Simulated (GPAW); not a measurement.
Two runs on ZrSe2 (P-3m1).

The database entry behind the starting cell differs from later determinations by our own check (c about 0.8 % long), so it need not match the best structure at ambient conditions.

```
Zr Se
1.0
     3.79800    0.00000    0.00000
    -1.89900    3.28916    0.00000
     0.00000    0.00000    6.19200
Zr Se
1 2
Direct
  0.00000 0.00000 0.00000
  0.33333 0.66667 0.25000
  0.66667 0.33333 0.75000
```

The cell and positions come from the Crystallography Open Database and are kept as given unless a step says otherwise.

The first (GPAW, G0W0 on LDA, PAW, 6×6×4 mesh, 175 bands, screening to 100 eV, Godby-Needs plasmon pole) moved the gap on the mesh from 0.29 eV to 1.13 eV.

Q: What gap does the second give (GPAW, G0W0 on LDA, PAW, 6×6×4 mesh, 175 bands, screening to 100 eV, full frequency, Hilbert transform)?

1.13 eV, that is +0.0004 eV from the first. These two treatments agree here; that need not hold for other pole counts or grids.

These stock PAW sets were not made for GW; the filled d or f shell of Se lies in the frozen core, which bears on start and correction.

In the G0W0 run levels were corrected at 2 k points alone, so a gap called «on the mesh» is the least over those, and an edge elsewhere would be missed.

Measured cost of this study's runs, whether or not they are used above (GPAW, LDA, ZrSe2, 3 atoms, k-mesh 6×6×4, cutoff 450 eV), all on 8 MPI ranks of Intel Xeon Platinum 8259CL at 2.50GHz (Skylake/Cascade Lake), shared host:

| run | bands | screening cutoff | frequencies | wall time |
| --- | --- | --- | --- | --- |
| states at fixed density | 185 | – | – | 21 s |
| G0W0 | 175 | 100 eV | plasmon pole | 2.8 min |
| G0W0 | 175 | 100 eV | full frequency | 5 min |

Each time is that of one step. Some steps read the files of earlier runs, which need not all be listed here.

[Paths, hosts, dates, memory and timing lines, banners, echoed tables and standing remarks are left out of the program output.]

[Logs are printed without paths, hosts, clocks, repeated set-up lines and the standing remarks that a program may print on its own settings, such as how far it seeks lower states.]

[Runs of the session that timed out or met a known fault of the program may be left out.]

[Hosts, paths, dates, database ids (printed as entryN), source tags and the programs' standing remarks are cut or masked in the printed files.]
